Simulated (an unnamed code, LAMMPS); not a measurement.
## Structural relaxation of amorphous 31Ga2O3-69TiO2 (mol %) (116 atoms)

Wanted: the relaxed structure of amorphous 31Ga2O3-69TiO2 (mol %) (116 atoms) and its electronic structure.

Main program and level: unnamed code; Kohn-Sham DFT, PBE, PAW (set soft_2), plane waves.

This is a report of a sequence of runs, with most program output left out.

### Step 1. Set-up

The cell holds 116 atoms: 20 Ga, 22 Ti and 74 O. Cell: a = 11.021 Å, b = 11.021 Å, c = 11.021 Å, α = 90.0°, β = 90.0°, γ = 90.0°. 116 atoms (20 Fe, 22 Ti, 74 O) placed at random at 3.92 g/cm³, melted at 5000 K for 10 ps at fixed volume with the Morse and Coulomb pair potential with partial charges (Pedone, Malavasi, Menziani, Cormack and Segre, J. Phys. Chem. B 110, 11780 (2006)). Quenched from 5000 K to 300 K at 20 K/ps and fixed volume, held 10 ps at zero pressure, then minimised at fixed cell. Then Fe was replaced by Ga and the cell scaled by 1.006 (the potential has no terms for the new elements, so the cell is a start for a DFT relaxation).

What the set-up can't give: The quench rate of 20 K/ps is many orders above laboratory rates, so the cell is likely richer in defects and strain than a real sample. The starting topology of bonds comes from the classical model. Sampling is at Γ alone, for a cell whose shortest periodic width is 11 Å.

### Step 2. Making the structure

A classical potential supplies the starting structure, since it reaches far longer times than DFT.

This step: classical MD, Morse and Coulomb pair potential with partial charges (Pedone, Malavasi, Menziani, Cormack and Segre, J. Phys. Chem. B 110, 11780 (2006)) (LAMMPS 22 Jul 2025 - Update 4).

Input file in.lmp:

```
# melt-quench of Fe20Ti22O74
units metal
atom_style charge
boundary p p p
region box block 0 11.2390 0 11.2390 0 11.2390
create_box 3 box
mass 1 55.8450   # Fe
mass 2 47.8670   # Ti
mass 3 15.9990   # O
create_atoms 1 random 20 696385 NULL overlap 1.5 maxtry 2000
create_atoms 2 random 22 696392 NULL overlap 1.5 maxtry 2000
create_atoms 3 random 74 696399 NULL overlap 1.5 maxtry 2000
pair_style hybrid/overlay pedone 5.5 coul/long 8.0
pair_coeff * * coul/long
pair_coeff 1 3 pedone 0.418981 1.620376 2.382183 2   # Fe-O
pair_coeff 2 3 pedone 0.024235 2.254703 2.708943 1   # Ti-O
pair_coeff 3 3 pedone 0.042395 1.379316 3.618701 22   # O-O
set type 1 charge 1.8
set type 2 charge 2.4
set type 3 charge -1.2
kspace_style pppm 1.0e-4
neigh_modify delay 0 every 1 check yes
thermo_style custom step time temp pe press density
thermo_modify norm yes
timestep 0.002
thermo 100
min_style cg
minimize 1e-4 1e-4 200 2000
reset_timestep 0
velocity all create 5000 696386 mom yes dist gaussian
fix lim all nve/limit 0.05
fix lan all langevin 5000 5000 0.2 696387 zero yes
thermo 500
run 1000 post no
# [... 10 lines left out ...]
thermo 1666
fix md all npt temp 300 300 0.2 iso 0 0 2
run 5000 post no
unfix md
thermo 100
min_style cg
minimize 0 1e-3 2000 20000
write_dump all custom glass.dump id type xs ys zs modify sort id
```

Launch:

```sh
$ lmp -in in.lmp -log none -nocite
```

### Step 3. Single point at the start

A single point comes first, to see the forces before anything moves.

Input file input.yaml:

```yaml
crystal:
  lattice:
    - [11.02051, 0.0, 0.0]
    - [0.0, 11.02051, 0.0]
    - [0.0, 0.0, 11.02051]
  atoms:
    - { symbol: Ga, position: [0.72957, 0.78158, 0.47727] }
    - { symbol: Ga, position: [0.59774, 0.32151, 0.22836] }
    - { symbol: Ga, position: [0.35816, 0.22845, 0.08748] }
    - { symbol: Ga, position: [0.06545, 0.79014, 0.54044] }
    - { symbol: Ga, position: [0.6185, 0.59228, 0.32533] }
    - { symbol: Ga, position: [0.11368, 0.05828, 0.06439] }
    - { symbol: Ga, position: [0.05658, 0.09804, 0.41401] }
    - { symbol: Ga, position: [0.63359, 0.87886, 0.99542] }
    - { symbol: Ga, position: [0.58675, 0.31458, 0.48504] }
    - { symbol: Ga, position: [0.84297, 0.42493, 0.47762] }
    - { symbol: Ga, position: [0.5606, 0.82039, 0.72186] }
    - { symbol: Ga, position: [0.02608, 0.51958, 0.68192] }
    - { symbol: Ga, position: [0.6856, 0.60731, 0.95625] }
    - { symbol: Ga, position: [0.33866, 0.91302, 0.90292] }
    - { symbol: Ga, position: [0.31448, 0.39024, 0.60485] }
    - { symbol: Ga, position: [0.37081, 0.94939, 0.17492] }
    - { symbol: Ga, position: [0.47766, 0.09067, 0.64454] }
    - { symbol: Ga, position: [0.11854, 0.30243, 0.24764] }
    - { symbol: Ga, position: [0.01656, 0.29168, 0.98486] }
    - { symbol: Ga, position: [0.22704, 0.9876, 0.5931] }
    - { symbol: Ti, position: [0.35685, 0.17543, 0.37148] }
    - { symbol: Ti, position: [0.0579, 0.54923, 0.37086] }
    - { symbol: Ti, position: [0.76241, 0.05958, 0.55409] }
    - { symbol: Ti, position: [0.82838, 0.76697, 0.73406] }
    - { symbol: Ti, position: [0.60645, 0.56334, 0.6326] }
    - { symbol: Ti, position: [0.84054, 0.77557, 0.19886] }
    - { symbol: Ti, position: [0.35861, 0.47253, 0.3382] }
    - { symbol: Ti, position: [0.1057, 0.81562, 0.82701] }
    - { symbol: Ti, position: [0.87599, 0.03245, 0.85223] }
    - { symbol: Ti, position: [0.13231, 0.60034, 0.03994] }
    - { symbol: Ti, position: [0.86139, 0.22144, 0.28782] }
    - { symbol: Ti, position: [0.30562, 0.66518, 0.65501] }
    - { symbol: Ti, position: [0.05598, 0.23337, 0.69911] }
    - { symbol: Ti, position: [0.43327, 0.66489, 0.08611] }
    - { symbol: Ti, position: [0.64487, 0.00314, 0.24489] }
    - { symbol: Ti, position: [0.43351, 0.85252, 0.44229] }
    - { symbol: Ti, position: [0.62312, 0.16008, 0.94736] }
    - { symbol: Ti, position: [0.79846, 0.39674, 0.80588] }
    - { symbol: Ti, position: [0.38004, 0.47574, 0.89653] }
    - { symbol: Ti, position: [0.85306, 0.4872, 0.12403] }
    - { symbol: Ti, position: [0.14223, 0.83061, 0.2816] }
    - { symbol: Ti, position: [0.32698, 0.17219, 0.83048] }
    - { symbol: O, position: [0.13464, 0.65596, 0.65212] }
    - { symbol: O, position: [0.70472, 0.53973, 0.49569] }
    - { symbol: O, position: [0.5107, 0.13758, 0.82942] }
    - { symbol: O, position: [0.97464, 0.52964, 0.5087] }
    - { symbol: O, position: [0.36302, 0.2387, 0.6786] }
    - { symbol: O, position: [0.72813, 0.02688, 0.92874] }
    - { symbol: O, position: [0.7115, 0.75981, 0.86763] }
    - { symbol: O, position: [0.72761, 0.14201, 0.23022] }
    - { symbol: O, position: [0.6884, 0.72413, 0.64104] }
    - { symbol: O, position: [0.88211, 0.12691, 0.46207] }
    - { symbol: O, position: [0.36513, 0.1148, 0.21805] }
    - { symbol: O, position: [0.32408, 0.01913, 0.74264] }
    - { symbol: O, position: [0.31121, 0.50481, 0.75366] }
    - { symbol: O, position: [0.54884, 0.00569, 0.09262] }
    - { symbol: O, position: [0.88424, 0.32069, 0.14505] }
    - { symbol: O, position: [0.42191, 0.60064, 0.23483] }
    - { symbol: O, position: [0.34905, 0.32674, 0.44547] }
    - { symbol: O, position: [0.18322, 0.46536, 0.3089] }
    - { symbol: O, position: [0.35866, 0.31921, 0.92452] }
    - { symbol: O, position: [0.50778, 0.88128, 0.86625] }
    - { symbol: O, position: [0.74385, 0.32264, 0.37769] }
    - { symbol: O, position: [0.54362, 0.72312, 0.43786] }
    - { symbol: O, position: [0.99156, 0.12756, 0.24215] }
    - { symbol: O, position: [0.72996, 0.25998, 0.86988] }
    - { symbol: O, position: [0.12548, 0.37497, 0.63582] }
    - { symbol: O, position: [0.31324, 0.83504, 0.32113] }
    - { symbol: O, position: [0.32665, 0.08322, 0.97926] }
    - { symbol: O, position: [0.75362, 0.71162, 0.32122] }
    - { symbol: O, position: [0.35966, 0.05733, 0.48865] }
    - { symbol: O, position: [0.47592, 0.66246, 0.68715] }
    - { symbol: O, position: [0.18377, 0.95842, 0.17886] }
    - { symbol: O, position: [0.82578, 0.36984, 0.63985] }
    - { symbol: O, position: [0.10674, 0.89129, 0.67974] }
    - { symbol: O, position: [0.52292, 0.92273, 0.59066] }
    - { symbol: O, position: [0.05231, 0.46091, 0.0554] }
    - { symbol: O, position: [0.08107, 0.67744, 0.91072] }
    [... 32 atom lines left out ...]
    - { symbol: O, position: [0.3147, 0.81032, 0.56051] }
    - { symbol: O, position: [0.69001, 0.48348, 0.18466] }
    - { symbol: O, position: [0.93483, 0.54087, 0.26312] }
    - { symbol: O, position: [0.52668, 0.20353, 0.35817] }
    - { symbol: O, position: [0.12004, 0.13281, 0.58354] }
    - { symbol: O, position: [0.51542, 0.93323, 0.31427] }
kpoints:
  mp_grid: { grid: [1, 1, 1] }
hamiltonian:
  xc: pbe
scf:
  occupations: { method: fixed }
output:
  forces: true
```

Launch:

```sh
$ dft run input.yaml --threads 4 --pin off --max-ram 8192MiB --backend cpu --events-out ev --progress --plain --runs-dir out
```

Elapsed: 8.4 s, on 4 threads of AMD EPYC 9R45, shared host; peak memory 2.2 GiB; 32 s of CPU time.

The run gave:

```
free energy            : -172729.9763 eV
free energy per atom   : -1489.0515 eV/atom
SCF cycles             : 12
r.m.s. force component : 0.7138 eV/Å
longest force          : 2.229 eV/Å
Fermi energy           : 7.468 eV
```

The r.m.s. force component of 0.71 eV/Å sets the starting point.

Neighbours are counted within 2.64 Å (O-Ti), 2.50 Å (O-Ga).

Length of the force by element and coordination:

```csv
element,coordination,atoms,mean length of the force (eV/Å),spread,least,most
Ga,all,20,0.779,0.339,0.370,1.57
Ga,5,10,0.874,0.348,0.418,1.57
Ga,6,10,0.685,0.301,0.370,1.38
O,all,74,1.19,0.52,0.185,2.23
O,2,10,0.742,0.389,0.185,1.34
O,3,51,1.31,0.506,0.300,2.23
O,4,13,1.05,0.434,0.352,1.79
Ti,all,22,1.26,0.413,0.577,2.05
Ti,4,4,1.02,0.336,0.577,1.46
Ti,5,9,1.30,0.478,0.650,2.05
Ti,6,9,1.32,0.325,0.793,1.94
```

### Step 4. Relaxation

The atoms are relaxed in the fixed cell, aiming at the force tolerance of the input.

Changes to input.yaml since step 3:

```diff
@@ -15 +15,4 @@
   forces: true
+relax:
+  f_tol: 0.05
+  max_steps: 120
```

Run time: 93 s. Hardware: 4 threads; peak memory 2.2 GiB.

Relaxation path:

| step | energy less that of the first step (eV) | largest force component (eV/Å) |
| --- | --- | --- |
| 1 | 0.0000 | 2.1280 |
| 2 | -3.1802 | 1.1325 |
| 3 | -4.5898 | 0.5830 |
| 4 | -5.4970 | 0.4551 |
| 5 | -6.1031 | 0.5697 |
| 6 | -6.5539 | 0.3193 |
| 7 | -6.6145 | 0.4439 |
| 8 | -6.7015 | 0.3813 |
| 9 | -6.7466 | 0.2792 |
| 10 | -6.7251 | 0.2993 |
| 11 | -6.8073 | 0.1386 |
| 12 | -6.7938 | 0.2532 |
| 13 | -6.8268 | 0.0960 |
| 14 | -6.8317 | 0.0527 |
| 15 | -6.8339 | 0.0303 |

Relaxation steps 10, 12 were tried and not accepted.

The atoms that moved most (Å):

```csv
atom,dx,dy,dz,length
O74,0.768,-0.007,0.125,0.778
O113,-0.284,0.526,-0.050,0.600
O82,-0.198,0.362,-0.431,0.597
Ga2,-0.485,0.243,-0.058,0.545
Ga19,-0.280,-0.356,0.229,0.507
O91,-0.059,-0.187,0.461,0.501
O57,-0.247,-0.237,-0.336,0.480
Ga6,0.314,-0.076,-0.354,0.479
```

The relaxation changed the energy by -58.9 meV/atom, and atoms moved by 0.26 Å r.m.s., 0.78 Å at most.

### Step 5. Structure statistics after relaxation

Bonds before and after, by the cutoffs listed below:

```
pair  bonds before  bonds after  mean before (Å)  mean after (Å)  spread before (Å)  spread after (Å)
O-Ti           115          116            1.931           1.952              0.167             0.146
O-Ga           108          100            2.055           1.972              0.128             0.113
```

Density 4.51 g/cm³, 11.54 Å³ an atom.

Pair distribution functions g(r), in bins of 0.2 Å:

| r (Å) | total | O-O | O-Ti | O-Ga | Ti-Ti | Ti-Ga | Ga-Ga |
| --- | --- | --- | --- | --- | --- | --- | --- |
| 1.70 | 0.38 | 0.00 | 1.57 | 0.00 | 0.00 | 0.00 | 0.00 |
| 1.90 | 2.99 | 0.00 | 5.90 | 7.07 | 0.00 | 0.00 | 0.00 |
| 2.10 | 0.90 | 0.00 | 2.22 | 1.69 | 0.00 | 0.00 | 0.00 |
| 2.30 | 0.20 | 0.03 | 0.26 | 0.56 | 0.00 | 0.00 | 0.00 |
| 2.50 | 0.49 | 0.99 | 0.16 | 0.23 | 0.00 | 0.00 | 0.00 |
| 2.70 | 1.23 | 2.79 | 0.09 | 0.34 | 0.00 | 0.00 | 0.00 |
| 2.90 | 1.42 | 2.89 | 0.24 | 0.26 | 0.25 | 0.85 | 2.21 |
| 3.10 | 1.14 | 1.75 | 0.24 | 0.45 | 0.67 | 2.65 | 2.23 |
| 3.30 | 1.02 | 0.75 | 0.60 | 0.96 | 2.40 | 2.90 | 2.92 |
| 3.50 | 0.99 | 0.46 | 1.15 | 0.79 | 2.70 | 3.40 | 1.08 |
| 3.70 | 0.81 | 0.53 | 0.91 | 1.11 | 1.15 | 1.05 | 0.79 |
| 3.90 | 0.99 | 0.83 | 1.31 | 1.11 | 1.01 | 0.66 | 0.35 |
| 4.10 | 0.85 | 0.50 | 1.33 | 1.17 | 0.40 | 0.58 | 0.48 |
| 4.30 | 1.10 | 0.56 | 1.81 | 1.59 | 1.09 | 0.52 | 0.44 |
| 4.50 | 1.07 | 0.88 | 1.40 | 1.25 | 0.75 | 0.77 | 0.79 |
| 4.70 | 1.04 | 1.00 | 1.07 | 1.37 | 0.50 | 0.55 | 0.61 |
| 4.90 | 0.99 | 1.00 | 0.86 | 1.11 | 1.09 | 0.79 | 1.11 |
| 5.10 | 1.10 | 1.61 | 0.59 | 0.78 | 0.84 | 0.97 | 1.32 |
| 5.30 | 1.18 | 1.48 | 0.98 | 0.91 | 1.02 | 1.17 | 0.65 |

Bonds by pair of elements; cutoffs follow the first minimum of g(r), held within bounds set by covalent radii, and pairs that aren't listed don't count as bonded:

```
pair A-B  cutoff (Å)  bonds  mean length (Å)  spread (Å)  shortest (Å)  B about A  A about B
    O-Ti        2.64    116             1.95       0.146          1.73       1.57       5.27
    O-Ga        2.43    100             1.97       0.113          1.85       1.35          5
```

How many atoms have how many bonded neighbours:

```csv
element,mean,2,3,4,5,6
Ga,5,0,0,4,12,4
O,2.92,14,52,8,0,0
Ti,5.27,0,0,3,10,9
```

Bond angles (no mean is given where the spread exceeds 20°):

```csv
angle,count,mean (°),spread (°)
O-Ti-O,253,-,-
O-Ga-O,204,-,-
Ga-O-Ti,123,116,17.4
Ti-O-Ti,49,126,19.1
Ga-O-Ga,46,111,16.9
```

Oxygen atoms by the number of network formers (Si, P, Ge, B, Al, As, Ga) bound to them:

```csv
network formers bound to O,O atoms,per cent
0,14,18.9
1,26,35.1
2,28,37.8
3,6,8.1
```

Network units: each former by its oxygen neighbours and how many of them bridge to another former:

| former | O neighbours | bridging O | atoms |
| --- | --- | --- | --- |
| Ga | 4 | 2 | 1 |
| Ga | 4 | 3 | 3 |
| Ga | 5 | 2 | 2 |
| Ga | 5 | 3 | 2 |
| Ga | 5 | 4 | 5 |
| Ga | 5 | 5 | 3 |
| Ga | 6 | 3 | 1 |
| Ga | 6 | 5 | 3 |

Bond length by coordination (bonds to H left out):

```
element  coordination  atoms  mean bond length (Å)
     Ga             4      4                  1.89
     Ga             5     12                  1.97
     Ga             6      4                  2.04
      O             2     14                  1.85
      O             3     52                  1.96
      O             4      8                  2.07
     Ti             4      3                  1.83
     Ti             5     10                  1.93
     Ti             6      9                  2.00
```

Rings of the network by King's shortest-path rule, up to 12 atoms, one path for each pair of neighbours; H, halogens, alkali and alkaline-earth atoms are left out, and the last column divides by all other atoms, bonded or not:

```csv
ring size (atoms),rings,per network atom
4,40,0.345
6,87,0.75
8,135,1.16
10,33,0.284
12,1,0.009
```

First main peaks of g(r), for some of the pairs, lie near 2.8 Å (O-O), 1.9 Å (O-Ti), 1.9 Å (O-Ga), 3.5 Å (Ti-Ti), 3.4 Å (Ti-Ga) and 3.2 Å (Ga-Ga). With the cutoffs above, 60 % of Ga atoms have 5, 70 % of O atoms have 3 and 45 % of Ti atoms have 5 bonded neighbours. Counting bonds to Ga alone, not to Ti, 38 % of the oxygens join two of these atoms and 35 % one; 8 % join three; 19 % join none. The commonest Ga unit has 5 oxygens, 4 of them shared with other formers (5 of 20 atoms). Rings of 8 atoms are the most common (46 % of those counted); sizes run from 4 to 12, where the search stops.

(Part 1 of 2 ends here.)

[Logs are printed without paths, hosts, clocks, repeated set-up lines and the standing remarks that a program may print on its own settings, such as how far it seeks lower states.]

[Hosts, paths, dates, database ids (printed as entryN), source tags and the programs' standing remarks are cut or masked in the printed files.]
